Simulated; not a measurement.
# Angle-resolved view of bilayer GaS, part 2 of 4

How far below the vacuum do the levels of bilayer GaS lie, and where along the normal do they sit?

DFT, PBEsol, plane-wave PAW, default files, scalar-relativistic (the session's first sound run).

So far, ionisation potential, upper face (eV): step 3 (relaxation) 5.86.

## Step 4: Bands by layer

The main run: bands along the zone's path, each state's share in the top and middle regions, the DOS and the planar potential.

input.yaml reads:

```yaml
crystal:
  lattice:
    - [3.5850000002, 0.0, 0.0]
    - [-1.7925000001, 3.1047010728, 0.0]
    - [0.0, 0.0, 27.4]
  atoms:
    - { symbol: S, position: [0.3333333333, 0.6666666667, 0.7199169152] }
    - { symbol: Ga, position: [0.6666666667, 0.3333333333, 0.6807583951] }
    - { symbol: Ga, position: [0.6666666667, 0.3333333333, 0.5922614007] }
    - { symbol: S, position: [0.3333333333, 0.6666666667, 0.5532879414] }
    - { symbol: S, position: [0.6666666667, 0.3333333333, 0.4467120586] }
    - { symbol: Ga, position: [0.3333333333, 0.6666666667, 0.4077385993] }
    - { symbol: Ga, position: [0.3333333333, 0.6666666667, 0.3192416049] }
    - { symbol: S, position: [0.6666666667, 0.3333333333, 0.2800830848] }
kpoints:
  mp_grid: { grid: [12, 12, 1] }
scf:
  occupations: { method: fermi_dirac, width: 0.02 }
  n_extra_bands: 11
hamiltonian:
  xc: pbesol
  pseudopotentials: { kind: paw }
output:
  forces: true
  write_potential: true
  volumetric_format: []
  efg: { contact_densities: true }
  dos:
    projected: true
    de: 0.05
    e_range: [-30, 12]
    method: { smearing: { sigma: 0.12, scheme: gaussian } }
  eigenstates:
    kpoints:
      - [0.33333333, 0.33333333, 0.0]
      - [0.31666667, 0.31666667, 0.0]
      - [0.3, 0.3, 0.0]
      - [0.28333333, 0.28333333, 0.0]
      - [0.26666667, 0.26666667, 0.0]
      - [0.25, 0.25, 0.0]
      # [... 40 more points ...]
      - [0.36666667, 0.26666667, 0.0]
      - [0.35, 0.3, 0.0]
    e_range: [-8.0, 6.0]
    unfold:
      supercell_matrix: [[1, 0, 0], [0, 1, 0], [0, 0, 1]]
      layers:
        axis: 3
        edges: [0.134097, 0.36349, 0.416592, 0.583408, 0.636509, 0.865902]
```

Started as:

```
> dft run input.yaml --threads 4 --pin off --max-ram 10240MiB --backend cpu --events-out ev --progress --plain --runs-dir out
```

Numbers of over 12 decimals in the logs are rounded to 6 here.

Log:

```text
[...]
Crystal: 8 atoms, lattice volume = 304.972 Å³
Basis set: ecut = 420 eV, 5857 PW (Γ), exchange–correlation on 48×48×384 points (8 copies of the dense FFT grid, shifted against one another)
Bands: 49, of which v1, the nominal top of the filled ones, is band 38 counted from 1 (37 counted from 0)
Symmetry: 12 space group operations
[...]
k-points: 19 of 144
[...]
SCF iter   1: F=—  HF=-18517.639448 eV  |F-HF|=—  |Δ(HF+E_count)|=         —  Δρ=4.06e-3  dr2=1.18e-1  ethr=1.77e-3  ⟨swp⟩=7.6  Hψ=3966  notcnv=0  defer=5
[...]
SCF iter   8: F=-18517.612530 eV  HF=-18517.612530 eV  |F-HF|=6.52e-8  |Δ(HF+E_count)|=   4.44e-7  Δρ=3.63e-6  dr2=3.16e-8  ethr=1.32e-10  ⟨swp⟩=19.3  Hψ=8881  notcnv=0
SCF 1 converged in 8 iterations: F = -18517.612530 eV  dr2 = 3.16e-8
[...]
SCF converged after 8 iterations
Free energy (F): -18517.612530 eV
[...]
Internal energy: -18517.612530 eV  (E = F + TS)
E sigma→0 (E₀):  -18517.612530 eV
Fermi energy:    1.772203 eV
[...]
--- Forces (eV/Å), atoms counted from 1 ---
  atom   1  S      0.00000000     0.00000000     0.05462410
  atom   2  Ga     0.00000000    -0.00000000     0.03955125
  atom   3  Ga     0.00000000    -0.00000000     0.03225308
  atom   4  S      0.00000000     0.00000000     0.01009531
  atom   5  S     -0.00000000    -0.00000000    -0.01009531
  atom   6  Ga     0.00000000     0.00000000    -0.03225308
  atom   7  Ga    -0.00000000     0.00000000    -0.03955125
  atom   8  S      0.00000000    -0.00000000    -0.05462410
  max |Σ_I F_I| component: 9.25e-18 eV/Å
[...]
atom   1  S  V_zz =    -6.145418   η = 0.0000   by run symmetry: allowed
            electrostatic potential = -1626.626578 V   contact ρ = 19702.209650 e/Å³
  atom   2  Ga V_zz =    -7.960277   η = 0.0000   by run symmetry: allowed
            electrostatic potential = -4123.297402 V   contact ρ = 187048.371673 e/Å³
  atom   3  Ga V_zz =    -7.940339   η = 0.0000   by run symmetry: allowed
            electrostatic potential = -4123.278322 V   contact ρ = 187048.477906 e/Å³
  atom   4  S  V_zz =    -6.015379   η = 0.0000   by run symmetry: allowed
            electrostatic potential = -1626.588089 V   contact ρ = 19702.428880 e/Å³
  atom   5  S  V_zz =    -6.015379   η = 0.0000   by run symmetry: allowed
            electrostatic potential = -1626.588089 V   contact ρ = 19702.428880 e/Å³
  atom   6  Ga V_zz =    -7.940339   η = 0.0000   by run symmetry: allowed
            electrostatic potential = -4123.278322 V   contact ρ = 187048.477906 e/Å³
  atom   7  Ga V_zz =    -7.960277   η = 0.0000   by run symmetry: allowed
            electrostatic potential = -4123.297402 V   contact ρ = 187048.371673 e/Å³
  atom   8  S  V_zz =    -6.145418   η = 0.0000   by run symmetry: allowed
            electrostatic potential = -1626.626578 V   contact ρ = 19702.209650 e/Å³
--- Band table (eV; the first three rows and the last of 19) ---
  k-point 0: bands = [... 34 lower, -0.3381, -0.3381, -0.0169, 0.8188, 2.8658, 3.2733, 3.8465, 4.0277, ... 7 higher]
  k-point 1: bands = [... 34 lower, -0.4936, -0.4362, 0.1537, 0.8486, 3.3095, 3.6218, 4.2414, 4.4125, ... 7 higher]
  k-point 2: bands = [... 34 lower, -0.7603, -0.6867, 0.2639, 0.7700, 3.9220, 4.0227, 4.1290, 4.3185, ... 7 higher]
  k-point 18: bands = [... 34 lower, -1.3000, -1.3000, -0.8299, -0.8299, 2.8831, 3.2376, 4.3885, 4.3885, ... 7 higher]
```

Wall time 14 s (4 threads of Arm Neoverse V1, shared host); peak memory 0.9 GiB; 54 s of CPU time.

This step gave:

```yaml
free_energy: -18517.6125 eV
fermi_energy: 1.772 eV
gap_on_the_k_mesh: 1.835 eV
share_of_occupied_states_in_no_projected_shell: 0.0034 of the occupied states in the window
ionisation_potential_upper_face: 5.828 eV
upper_vacuum_level_less_the_lowest_empty_level_kohn_sham_affinity: 3.993 eV
ionisation_potential_lower_face: 5.828 eV
```

A(k,E), total over k along the path and E. Zero: valence-band maximum.

Ten even steps from '_' (0.0 eV⁻¹) to '@' (9.8 eV⁻¹), each cell a mean:
```
......________..::------==----==**++++==::______..====......
----::::::::------::----::::----..____::==++==--==++==------
______::::::..__..==..________..__________..::--::__________
------::--==++**++::::::..::----==--________________..::----
____..----..______..::......::::::--==--::..____..::::..____
::::..________________::::::..______..------======--::::::::
________________________________________....::::..__________
____________________________________________________________
____________________________________________________________
________________..................__________________________
__________..----........__........::--..____________________
______::--..________..++@@**::________..::..________________
----::..________--++%%@@++@@@@**++--..____..--::------------
------::....--**++====______--==--++**##++========----------
::::......==++::::--__________::::..__::==++******==::..::--
__..::::====..::::__..........__::::..______......--==....__
__..--++++::::..::::....____..::::::::::..::::....------..__
--==--..__....::..____..__..____..::......__________..--==--
--..______..::______________________::__________________..--
________..::__________________________::..__________________
::::::--..____......__________......____..::__________....::
....__..----::..::::::------::::::::::--::__::::::--::::....
```
Columns: k along the path (Å⁻¹) from 0 to 2.76; rows upwards: E (eV) from -6.78 to 5.27.

A(k,E), top over k along the path and E. Zero: valence-band maximum.

Ten even steps from '_' (0.01 eV⁻¹) to '@' (2.72 eV⁻¹), each cell a mean:
```
......________..::------==------++++++==..______..--==......
::::::::::::----::..::::::::::::______::==++==--==++--::--::
______..::....__..--..________..__________....::..__________
--::::::::--++++==::::::..::::::==::________________..::::--
____..::::..______..::........::..--==::....____..::::..____
::::..________________::::::..______..::----====----::::::::
________________________________________........____________
____________________________________________________________
____________________________________________________________
________________..................__________________________
__________..::::......______......::::..____________________
______::::..________..++@@**::________..::..________________
::::::..________--++%%%%--##%%**++--______..--::::------::::
----::......::**==----______::==::==++##++==----------------
::::....::==++::----__________::--..__::--++******==::::::::
____..::++--::--..__..........__..--::..____......----..____
____--++--::::__......______........::::..::......::----..__
--==--..______::..______________..::..________________--==--
::..________::______________________::__________________..::
________....__________________________::..__________________
....::--..____......____________....____..::__________......
....____::::......::::::::::::::....::::..__::::::--::::....
```
Columns: k along the path (Å⁻¹) from 0 to 2.76; rows upwards: E (eV) from -6.78 to 5.27.

A(k,E), middle over k along the path and E. Zero: valence-band maximum.

Ten even steps from '_' (0.01 eV⁻¹) to '@' (4.59 eV⁻¹), each cell a mean:
```
......________..........::::..::------::..________..::......
......______....::..............______..::--::::----::......
______........__..::..______________________..::..__________
::::....::::------::::::..::::::--::________________....::::
______....________..::........::..::--::....______....______
....__________________..::::..______....::::::::::::........
__________________________________________......____________
____________________________________________________________
____________________________________________________________
________________..................__________________________
__________..::::......________....::::______________________
______......________..==**==..________......________________
......__________::++##@@**@@%%**==::______..................
..::::::....::++++----______------==++++==------------::....
::..____..::==::..::__________::..____::====++++++--......::
__......----....::__..______..__::..____________..::--..____
____::====..::::::....______......::....__........::--::..__
::----..__....::..______________..::......__________..----::
--::________::______________________::__________________::--
________....__________________________::..__________________
....::::..______________________________....____________....
....____......____..............____......__::::::::::......
```
Columns: k along the path (Å⁻¹) from 0 to 2.76; rows upwards: E (eV) from -6.78 to 5.27.

Peaks of A(k,E) at the labelled points: for each region the eleven nearest the zero at most, each over 6 % of that point's highest, and the highest may be left out; weight and spread sum the levels within three half widths or 0.3 eV, so near peaks share levels. Peaks of the spectral function, the first 40 of 99 rows:

```csv
point,weight on,E (eV),A (1/eV),weight near the peak,rms spread of levels (eV)
K,total,-4.84,7.041,2,0.079
K,total,-4.68,7.23,2,0.079
K,total,-4.38,7.313,3,0.185
K,total,-4.24,7.139,2,0.073
K,total,-2.78,12.52,2,0
K,total,-2.16,12.67,2,0
K,total,-1.68,12.89,2,0
K,total,2.04,6.322,1,0
K,total,2.38,6.462,1,0
K,total,3.54,12.73,2,0
K,total,4.6,12.91,2,0
K,top,-4.84,1.055,0.43,0.073
K,top,-4.68,2.053,0.43,0.073
K,top,-4.38,2.533,0.866,0.176
K,top,-4.24,1.577,0.569,0.07
K,top,-2.78,2.356,0.374,0
K,top,-2.16,4.282,0.681,0
K,top,-1.68,2.912,0.449,0
K,top,2.04,1.366,0.215,0
K,top,2.38,1.776,0.276,0
K,top,3.54,3.144,0.494,0
K,top,4.6,3.251,0.503,0
K,middle,-4.84,3.767,0.849,0.075
K,middle,-4.68,2.244,0.849,0.075
K,middle,-4.38,1.866,0.987,0.189
K,middle,-4.24,3.181,0.7,0.069
K,middle,-2.78,5.054,0.81,0
K,middle,-2.16,2.674,0.417,0
K,middle,-1.68,3.749,0.583,0
K,middle,2.04,1.416,0.225,0
K,middle,2.38,1.003,0.153,0
K,middle,3.54,3.601,0.566,0
K,middle,4.6,2.488,0.382,0
Γ,total,-4.12,6.196,1,0
Γ,total,-3.38,6.409,1,0
Γ,total,-1.42,16.14,8,0.085
Γ,total,-1.24,25.38,8,0.085
Γ,total,-0.86,6.967,1,0
Γ,total,-0.04,6.381,1,0
Γ,total,2.02,6.421,1,0
```

The DOS has structure finer than the step of the table below, so its rows give means over 1 eV, whole bins alone (the curve runs from -16.8 to 5.45 eV). Peaks (eV: height): total -14.5: 81.4; S 3p -6.4: 2.81, -4.1: 4.29, -2.2: 7.42, -0.7: 2.51; Ga 4p -4.1: 1.74, 2.5: 2.64, 4.6: 4.11, 5.2: 6.15; S 3s -14.8: 2.64, -12.1: 4.95, -6.4: 0.764; Ga 4s -7.2: 2.37, -6.4: 2.80, -4.1: 0.477, 3.3: 2.57.

Table of DOS by E, zero at the valence-band maximum; means over each step; values in states/eV/cell:

```csv
E (eV),total,S 3p,Ga 4p,S 3s,Ga 4s,Ga 3d
-16,0,0,0,0,0,0
-15,20.6,0.0945,0.185,0.801,0.0669,19.4
-14,20.0,0.0686,0.0925,0.326,0.150,19.3
-13,3.05,0.0616,0.556,1.62,0.364,0.440
-12,4.42,0.0415,0.772,2.82,0.175,0.598
-11,0.00136,0,2.1e-4,9.5e-4,5.3e-6,1.9e-4
-10,0,0,0,0,0,0
-9,0,0,0,0,0,0
-8,0.0250,0.00995,0.00160,3.1e-4,0.0128,1.1e-4
-7,2.90,1.03,0.252,0.173,1.41,0.0154
-6,3.40,1.39,0.566,0.278,1.12,0.0166
-5,0.994,0.538,0.147,0.0857,0.206,0.00719
-4,4.57,2.79,1.20,0.182,0.331,0.0254
-3,5.84,4.24,1.24,0.111,0.158,0.0400
-2,6.66,5.12,1.16,0.106,0.169,0.0463
-1,2.93,1.84,0.761,0.0308,0.237,0.0152
0,0.685,0.485,0.125,0.00611,0.0507,0.00343
1,0,9.9e-6,2.2e-5,5.7e-6,0,0
2,1.84,0.518,0.775,0.146,0.235,0.00785
3,5.18,1.56,1.39,0.296,1.53,0.0114
4,2.83,0.548,1.19,0.155,0.484,0.00404
```

Simulated valence spectra by photon energy, shown to 13 eV, since a deeper line would dwarf them at some energies; the 100 % can be that line's tail at the edge; this run's widths, added to any smearing of the DOS itself: Gaussian 0.3 eV, Lorentzian 0.2 eV plus 0.03 an eV of depth. Intensity against binding energy, zero at the valence-band maximum; values in % of the maximum within 13 eV:

```csv
binding energy (eV),21.2 eV,150 eV,1486.7 eV,5414.7 eV
-1.0,1.37,1.21,1.27,0.937
-0.5,2.58,1.65,1.87,1.49
0.0,11.5,4.55,5.97,5.39
0.5,26.5,9.40,13.1,12.7
1.0,31.2,11.0,16.2,16.3
1.5,55.1,18.9,26.4,24.3
2.0,86.5,29.2,37.4,29.4
2.5,94.6,32.4,40.5,31.4
3.0,75.1,25.8,34.0,28.1
3.5,57.3,20.2,29.5,28.3
4.0,52.9,18.9,29.7,30.9
4.5,25.5,10.5,16.7,18.8
5.0,13.6,7.28,12.0,15.6
5.5,13.4,7.67,13.4,19.0
6.0,22.3,11.8,24.5,39.0
6.5,27.4,15.1,35.6,61.0
7.0,17.9,11.6,26.2,46.7
7.5,8.58,7.65,13.8,22.3
8.0,2.46,5.51,6.42,6.94
8.5,1.29,5.80,5.67,4.55
9.0,0.857,6.67,6.10,4.18
9.5,0.632,8.00,7.15,4.56
10.0,0.493,9.96,8.93,5.64
10.5,0.400,13.0,12.0,7.95
11.0,-,18.3,18.2,13.7
11.5,-,32.0,38.0,35.9
12.0,-,62.2,85.5,92.1
12.5,-,76.1,93.0,90.9
```

Maxima picked by a test of local sharpness, so broad peaks and shoulders can be missing; peaks within 0.45 eV of a curve's cut are left out. Valence peaks, by row:

```csv
photon energy (eV),binding energy (eV),height (% of the maximum within 13 eV),main shell,its share (%)
21.2,6.326,30.27,S 3p,87
21.2,2.276,100,S 3p,93.92
21.2,0.6764,31.24,S 3p,90.22
150,14.48,1291,Ga 3d,99.71
150,6.376,15.91,S 3p,50.61
150,2.276,33.89,S 3p,85.7
1487,14.48,946.3,Ga 3d,98.48
1487,12.28,94.6,S 3s,48.28
1487,6.376,37.35,Ga 4s,43.23
1487,3.876,30.18,S 3p,53.07
1487,2.276,42.44,S 3p,73
5415,14.53,308.6,Ga 3d,91.92
5415,12.18,100,S 3s,77.26
5415,6.376,63.4,Ga 4s,67.29
5415,3.976,31.12,Ga 4s,31.5
5415,2.276,32.47,S 3p,53.25
```

(Continued in part 3 of 4.)

[Logs are printed without paths, hosts, clocks, repeated set-up lines and the standing remarks that a program may print on its own settings, such as how far it seeks lower states.]

[Hosts, paths, dates, database ids (printed as entryN), source tags and the programs' standing remarks are cut or masked in the printed files.]

[Maps of the electrostatic potential energy from the program leave out the sawtooth potential of an applied field or a dipole correction, so their vacuum need not be flat; work functions include it.]
